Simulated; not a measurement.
# Sharvin conductance of Pa (I4/mmm), part 2 of 2

Wanted: the ballistic conductance of Pa (I4/mmm) along low-index directions, as a figure of merit for narrow wires.

unnamed code; plane-wave DFT, LDA, PAW files; ballistic transport by layer matching (Landauer), zero bias.

So far, open channels per spin nearest the Fermi level: step 3 (current along the normal of (001)) 4.04.

**5. Current along the normal of (110)**

The cell is set up so that its first two vectors span the (110) plane. A perfect crystal passes every channel, so the count of right-moving states at the Fermi level is the result.

This run holds the same structure in another cell (a 3.930 → 3.198 Å, c 3.930 → 5.557 Å, γ 90.0 → 60.3°).

Contents of input.yaml:

```yaml
crystal:
  lattice:
    - [3.1984441701, 0.0, 0.0]
    - [1.569024473, 2.7522784306, 0.0]
    - [0.0, 0.0, 5.5572750588]
  atoms:
    - { symbol: Pa, position: [0.0, 0.0, 0.0] }
    - { symbol: Pa, position: [0.0, 0.5, 0.5] }
hamiltonian:
  xc: lda
scf:
  occupations: { method: fermi_dirac, width: 0.05 }
kpoints:
  mp_grid: { grid: [14, 14, 7] }
output:
  transmission:
    leads: [[0, 0]]
    kmesh: [26, 26]
    e_range: [-0.27, 0.27]
    de: 0.036
```

Launch:

```bash
dft run input.yaml --threads 4 --pin off --max-ram 8192MiB --backend cpu --events-out ev --progress --plain --runs-dir out
```

Numbers of over 12 decimals in the logs are rounded to 6 here.

Log:

```text
[...]
Crystal: 2 atoms, lattice volume = 48.921 Å³
Basis set: ecut = 420 eV, 975 PW (Γ)
Bands: 31, of which v1, the nominal top of the filled ones, is band 13 counted from 1 (12 counted from 0)
Symmetry: 16 space group operations
[...]
k-points: 228 of 1372
[...]
SCF iter   1: F=—  HF=-26557.677869 eV  |F-HF|=—  |Δ(HF+E_count)|=         —  Δρ=1.14e-2  dr2=2.01e-2  ethr=1.77e-3  ⟨swp⟩=5.3  Hψ=29569  notcnv=0  defer=518
[...]
SCF iter   6: F=-26557.677815 eV  HF=-26557.677815 eV  |F-HF|=1.88e-9  |Δ(HF+E_count)|=   1.63e-8  Δρ=2.55e-6  dr2=3.68e-9  ethr=3.85e-10  ⟨swp⟩=6.5  Hψ=19905  notcnv=0
SCF 1 converged in 6 iterations: F = -26557.677815 eV  dr2 = 3.68e-9
[...]
transmission: 171 of 1647 steps passed
transmission: 333 of 1647 steps passed
[...]
transmission: 1647 of 1647 steps passed
SCF converged after 6 iterations
Free energy (F): -26557.677815 eV
[...]
Internal energy: -26557.635078 eV  (E = F + TS)
E sigma→0 (E₀):  -26557.656446 eV
Entropy (-TS):   -0.042736 eV (-21.368 meV/atom)
Fermi energy:    20.216563 eV
[...]
--- Band table (eV; the first three rows and the last of 228) ---
  k-point 0: bands = [... 9 lower, 17.2241, 19.6991, 19.8454, 19.8474, 19.9095, 20.4124, 20.9015, 21.4128, ... 14 higher]
  k-point 1: bands = [... 9 lower, 17.2501, 19.6227, 19.7044, 19.8384, 20.2189, 20.3991, 20.9226, 21.4367, ... 14 higher]
  k-point 2: bands = [... 9 lower, 17.3114, 19.5502, 19.7202, 19.8137, 20.3350, 20.5985, 20.9855, 21.4151, ... 14 higher]
  k-point 227: bands = [... 9 lower, 17.7754, 17.8051, 18.7970, 19.9702, 20.6092, 20.9291, 21.0485, 21.6532, ... 14 higher]
--- Transmission ---
  basis      : 85 plane waves across, 9 finite elements along
  points     : 183, standing for a mesh of 26 x 26
[...]
crystal 0  : Pa2, at the sites [0, 0], period 5.5573 Å: whole cells are its period
[...]
filled         : 4.0 meV under the level at which it is neutral
    channels       : 2.272189e0 a spin
[...]
slowest decay  : 0.0188 /Å at (0.3462, 0.1538)
```

Elapsed: 1.9 min, on 4 threads of Intel Xeon 6975P-C (Granite Rapids), shared host; peak memory 0.6 GiB.

This step gave:

* free energy: -26557.6778 eV
* energy at zero smearing: -26557.6564 eV
* Fermi energy: 20.22 eV
* cell area: 8.803 Å²
* ballistic conductance of the lead: 1.94e15 S/m²
* estimated errors of the lead's conductance: 0, 4.6, 0.2 % (band edges, k-mesh, distance from neutral)
* lead conductance per cell: 2.205 G₀

Per spin. Table of open channels, zone mean, lead by energy, zero at the Fermi level:

```csv
energy (eV),"open channels, zone mean, lead"
-0.270,1.84
-0.234,1.92
-0.198,1.95
-0.162,2.00
-0.126,2.03
-0.090,2.06
-0.054,2.11
-0.018,2.15
0.018,2.27
0.054,2.25
0.090,2.26
0.126,2.25
0.162,2.16
0.198,2.03
0.234,1.93
0.270,1.88
```

Open channels over k1 and k2. At -0.0180 eV from the Fermi level (the log's summary may quote the solved energy on the other side of it).

Values, 12 rows by 16 columns, each cell a mean:
```
2.00 1.93 2.08 3.06 3.02 1.79 1.93 2.05 1.67 2.49 3.04 3.64 3.31 2.96 2.01 1.85
2.00 2.17 2.42 2.34 2.31 2.07 2.54 2.09 1.62 3.01 3.82 3.95 3.24 2.09 1.71 2.76
2.39 3.22 2.92 3.23 2.80 3.07 2.63 1.47 1.41 2.94 3.08 2.91 1.87 1.23 2.92 3.37
2.14 2.00 2.00 2.07 2.86 1.42 0.67 1.08 1.30 1.95 1.83 1.20 0.58 0.46 2.53 2.60
2.00 2.00 2.00 2.00 2.43 0.77 1.62 1.76 1.91 1.94 1.74 1.99 1.12 1.41 2.28 2.00
2.00 2.00 2.00 1.15 1.38 2.00 1.89 1.78 2.00 1.70 1.96 2.00 1.32 1.21 2.00 2.00
2.00 2.00 2.08 1.16 1.81 2.00 1.72 2.00 1.82 1.89 1.92 1.66 1.48 2.00 2.00 2.00
2.00 2.14 2.18 0.12 1.18 1.70 1.93 2.00 1.50 1.55 0.36 1.33 2.52 2.00 2.00 2.00
2.76 3.26 2.08 1.15 1.05 1.94 2.28 1.89 1.06 1.22 2.11 3.11 3.10 2.46 2.46 2.60
2.24 2.91 1.64 1.85 2.98 3.89 3.64 2.95 1.00 2.25 2.83 2.12 2.86 2.46 2.76 2.78
2.06 2.08 1.84 2.94 3.69 3.82 3.19 2.48 1.50 2.19 2.07 2.12 2.76 2.60 2.22 2.00
2.57 1.67 2.29 2.82 3.73 2.58 2.33 1.85 2.52 1.72 1.75 2.41 3.67 2.33 1.62 1.82
```
Columns: k1 (b1) from -0.5 to 0.462; rows upwards: k2 (b2) from -0.5 to 0.462.

K parallel (0, 0); listed up to 1.5 Å⁻¹. Table of Im kz of the slowest decaying states by energy, zero at the Fermi level:

```csv
energy (eV),decay 1 (Å⁻¹),decay 2 (Å⁻¹),decay 3 (Å⁻¹),decay 4 (Å⁻¹)
-0.270,0.483,1.02,1.06,1.12
-0.234,0.550,0.992,1.04,1.12
-0.198,0.607,0.968,1.02,1.11
-0.162,0.657,0.942,1.00,1.11
-0.126,0.703,0.914,0.984,1.10
-0.090,0.746,0.885,0.962,1.09
-0.054,0.787,0.854,0.941,1.08
-0.018,0.821,0.828,0.918,1.07
0.018,0.785,0.868,0.895,1.06
0.054,0.745,0.872,0.909,1.05
0.090,0.701,0.847,0.950,1.04
0.126,0.649,0.822,0.992,1.02
0.162,0.585,0.796,1.00,1.03
0.198,0.0783,0.492,0.768,0.988
0.234,0.354,0.74,0.970,1.12
0.270,0.378,0.710,0.953,1.16
```

The ballistic conductance of the lead is 1.9e15 S/m², 6.8 % under the 2.1e15 S/m² of the last finished run, no more than the error estimates, leads' steps apart, of 4 and 4.6 % together.

**6. Sums over the Fermi surface**

This step: plane-wave DFT, LDA, PAW files; ballistic transport by layer matching (Landauer), zero bias; Drude sums at 300 K from the states by energy.

This step gave:

```yaml
neutral_level: 0.001199 eV from the run's Fermi level
dos_at_the_fermi_level: 2.541 states/eV a cell
dos_at_the_fermi_level_per_atom: 2.541 states/eV an atom
plasma_energies: 8.347, 8.347, 9.073 eV
r_m_s_fermi_speed: 521769 m/s
resistivity_x_relaxation_time_principal_values: 5.94e-22, 7.02e-22, 7.02e-22 Ω m s
resistivity_x_relaxation_time: 6.62e-22 Ω m s
```

Conductivity over relaxation time, 300 K, Cartesian axes of the cell (S/(m s)):

```
1423920000000000000000                      0                      0
                     0 1423920000000000000000                      0
                     0                      0 1682520000000000000000
```

The density of states, thermal kernel of 300 K by energy, zero at the neutral level; read off at these points:

energy (eV), density of states, thermal kernel of 300 K (states/eV a cell) and a bar from the least value:
```
    -1.50       1.29 
    -1.40       1.35 
    -1.35       1.46 #
    -1.25       1.74 ###
    -1.20       1.84 ###
    -1.10       1.83 ###
    -1.00       2.02 #####
    -0.95       2.20 ######
    -0.90       2.26 ######
    -0.85       2.18 #####
    -0.75       2.15 #####
    -0.70       2.16 #####
    -0.60       1.93 ####
    -0.55       1.82 ###
    -0.45       1.66 ##
    -0.35       1.63 ##
    -0.30       1.71 ###
    -0.20       1.92 ####
    -0.10       2.20 ######
    -0.05       2.37 #######
     0.00       2.54 ########
     0.05       2.76 #########
     0.10       3.00 ###########
     0.15       3.14 ###########
     0.20       3.00 ###########
     0.30       2.69 #########
     0.35       2.70 #########
     0.45       2.92 ##########
     0.55       3.34 #############
     0.60       3.47 #############
     0.70       3.93 ################
     0.75       4.35 ###################
     0.85       5.03 #######################
     0.95       5.89 ############################
     1.00       6.15 ##############################
     1.10       4.14 ##################
     1.20       2.71 #########
     1.25       2.41 #######
     1.35       2.80 #########
     1.40       3.33 #############
     1.50       4.44 ###################
```

The squared plasma energy by chemical potential, zero at the neutral level:

```csv
chemical potential (eV),xx = yy (eV²),zz (eV²)
-1.50,49.7,59.7
-1.35,53.2,57.2
-1.20,56.2,65.5
-1.05,55.7,76.0
-0.95,56.3,84.0
-0.80,57.3,88.5
-0.65,57.2,85.7
-0.50,59.2,80.5
-0.35,63.9,81.2
-0.20,68.7,83.3
-0.05,70.4,82.9
0.00,69.7,82.3
0.05,67.9,81.0
0.20,56.0,67.4
0.35,46.3,51.9
0.50,40.4,43.8
0.65,36.6,36.4
0.80,31.8,25.7
0.95,24.3,19.1
1.05,19.8,18.0
1.20,16.7,16.2
1.35,20.5,22.9
1.50,24.1,29.2
```

The last column is rho x lambda for a spherical Fermi surface alone. Sharvin, by row:

```csv
run,G per area (S/m²),0.75 / (G per area) (Ω m²)
hkl001,2.03e15,3.70e-16
hkl100,2.08e15,3.60e-16
hkl110,1.94e15,3.86e-16
```

**7. Current along the normal of (110), with changed settings**

A repeat with a changed input, to see how far the result depends on it.

This step: plane-wave DFT, LDA, PAW files; ballistic transport by layer matching (Landauer), zero bias; changed: output.transmission.kmesh = [39, 39], output.transmission.e_range = [-3, 3], output.transmission.de = 0.05.

input.yaml: that of step 5 with these lines changed.

```diff
@@ -15,6 +15,2 @@
 output:
-  transmission:
-    leads: [[0, 0]]
-    kmesh: [26, 26]
-    e_range: [-0.27, 0.27]
-    de: 0.036
+  transmission: { leads: [[0, 0]], kmesh: [39, 39], e_range: [-3, 3], de: 0.05 }
```

Log:

```text
[...]
Crystal: 2 atoms, lattice volume = 48.921 Å³
Basis set: ecut = 420 eV, 975 PW (Γ)
Bands: 31, of which v1, the nominal top of the filled ones, is band 13 counted from 1 (12 counted from 0)
Symmetry: 16 space group operations
[...]
k-points: 228 of 1372
[...]
SCF iter   1: F=—  HF=-26557.677869 eV  |F-HF|=—  |Δ(HF+E_count)|=         —  Δρ=1.14e-2  dr2=2.01e-2  ethr=1.77e-3  ⟨swp⟩=5.3  Hψ=29569  notcnv=0  defer=518
[...]
SCF iter   6: F=-26557.677815 eV  HF=-26557.677815 eV  |F-HF|=1.88e-9  |Δ(HF+E_count)|=   1.63e-8  Δρ=2.55e-6  dr2=3.68e-9  ethr=3.85e-10  ⟨swp⟩=6.5  Hψ=19905  notcnv=0
SCF 1 converged in 6 iterations: F = -26557.677815 eV  dr2 = 3.68e-9
[...]
transmission: 400 of 4000 steps passed
transmission: 800 of 4000 steps passed
[...]
transmission: 4000 of 4000 steps passed
SCF converged after 6 iterations
Free energy (F): -26557.677815 eV
[...]
Internal energy: -26557.635078 eV  (E = F + TS)
E sigma→0 (E₀):  -26557.656446 eV
Entropy (-TS):   -0.042736 eV (-21.368 meV/atom)
Fermi energy:    20.216563 eV
[...]
--- Band table (eV; the first three rows and the last of 228) ---
  k-point 0: bands = [... 9 lower, 17.2241, 19.6991, 19.8454, 19.8474, 19.9095, 20.4124, 20.9015, 21.4128, ... 14 higher]
  k-point 1: bands = [... 9 lower, 17.2501, 19.6227, 19.7044, 19.8384, 20.2189, 20.3991, 20.9226, 21.4367, ... 14 higher]
  k-point 2: bands = [... 9 lower, 17.3114, 19.5502, 19.7202, 19.8137, 20.3350, 20.5985, 20.9855, 21.4151, ... 14 higher]
  k-point 227: bands = [... 9 lower, 17.7754, 17.8051, 18.7970, 19.9702, 20.6092, 20.9291, 21.0485, 21.6532, ... 14 higher]
--- Transmission ---
  basis      : 85 plane waves across, 10 finite elements along
  points     : 400, standing for a mesh of 39 x 39
[...]
crystal 0  : Pa2, at the sites [0, 0], period 5.5573 Å: whole cells are its period
[...]
channels       : 2.176200e0 a spin
    conductance    : none, the energies end too early or step too widely for 300 K: set another output.transmission.e_range or a lower de, or, where they end at an eighth of basis.ecutwfc, a higher one
    slowest decay  : 0.0159 /Å at (0.3333, 0.0256)
```

Run time: 11 min. Hardware: 4 threads; peak memory 0.85 GiB; 26 min of CPU time.

Per spin. Table of open channels, zone mean, lead by energy, zero at the Fermi level:

```csv
energy (eV),"open channels, zone mean, lead"
-3.000,0.638
-2.800,0.943
-2.600,1.29
-2.400,1.46
-2.200,1.46
-2.000,1.30
-1.800,1.24
-1.600,1.27
-1.400,1.31
-1.200,1.62
-1.000,1.64
-0.800,1.66
-0.600,1.61
-0.400,1.63
-0.200,1.94
0.000,2.18
0.200,2.08
0.400,1.78
0.600,1.93
0.800,2.00
1.000,1.71
1.200,1.07
1.400,1.39
1.600,1.76
1.800,2.07
2.000,1.94
2.200,2.27
2.400,2.18
2.600,1.80
2.800,1.60
3.000,1.33
```

Open channels over k1 and k2. At 0.0000 eV from the Fermi level.

Ten even steps from '0' (0.00) to '9' (4.53), each cell a mean:
```
433445574443346634456886644446
444436663444444345668886654344
444465654444564356678876643564
445644664446652367888876424664
465454574566622368888753236664
776676798685433345664433347778
444444465530012244442210035566
444444454100233344433300016444
444444475003443444334410365444
444444344444434444344443444444
444442124444344443444432134444
444431234444344443444421244444
444444344443444434444443444444
444563014433444344300574444444
444610003334443332001454444444
665530012244442210035564444444
877743334466543334586897676677
466632357888863226665475454564
466424678888763256644466446544
465346678876653465444456564444
443456688866543444444366634444
644446688654436643344475544334
```
Columns: k1 (b1) from -0.487 to 0.487; rows upwards: k2 (b2) from -0.487 to 0.487.

K parallel (0, 0); listed up to 1.5 Å⁻¹. Im kz of the slowest decaying states against energy, zero at the Fermi level:

```csv
energy (eV),decay 1 (Å⁻¹),decay 2 (Å⁻¹),decay 3 (Å⁻¹),decay 4 (Å⁻¹)
-3.000,0.0842,0.991,1.10,1.35
-2.500,0.268,0.997,1.06,1.30
-2.000,0.315,1.00,1.01,1.25
-1.500,0.298,0.942,1.05,1.21
-1.000,0.217,0.852,1.14,1.21
-0.500,0.922,1.14,1.17,1.26
0.000,0.803,0.848,0.907,1.07
0.500,0.413,0.476,0.859,1.15
1.000,0.367,0.498,0.707,-
1.500,0.282,0.526,-,-
2.000,0.0722,0.240,0.458,-
2.500,0.0556,0.149,0.205,0.652
3.000,0.0408,0.329,0.369,0.720
```

With these settings the solved energies don't cover or resolve the Fermi function, so the program prints no conductance.

**8. Summary of results**

| Quantity | Value |
| --- | --- |
| Sharvin conductance along the normal of (001) | 2.0e15 S/m² |
| Sharvin conductance along the normal of (100) | 2.1e15 S/m² |
| Sharvin conductance along the normal of (110) | 1.9e15 S/m² |
| DOS at the Fermi level per atom | 2.54 states/eV an atom |
| r.m.s. Fermi speed | 5.2e5 m/s |
| resistivity × relaxation time | 6.6e-22 Ω m s |

Pa (I4/mmm) conducts ballistically at 1.9 to 2.1×10¹⁵ S/m², above copper's free-electron value, G0 k_F²/4π = 1.14×10¹⁵ S/m² for k_F = 1.36 Å⁻¹. The mean over these directions is 2.0×10¹⁵ S/m²; for a spherical Fermi surface 3/(4 G/A) would give ρλ = 3.7×10⁻¹⁶ Ω m², and narrow wires want a small ρλ. The best direction conducts 7.3 % more than the worst; with an error estimate of up to 5.7 % on each value, that isn't resolved. This Fermi surface has several sheets, so the spherical formula is a guide alone. A ballistic conductance counts channels; it says nothing of how often electrons scatter. Spin-orbit coupling is left out, which matters for Pa. The open f shell has no Hubbard term, so f bands may sit at the Fermi level and add channels that the real metal lacks.

[Logs are printed without paths, hosts, clocks, repeated set-up lines and the standing remarks that a program may print on its own settings, such as how far it seeks lower states.]

[Hosts, paths, dates, database ids (printed as entryN), source tags and the programs' standing remarks are cut or masked in the printed files.]
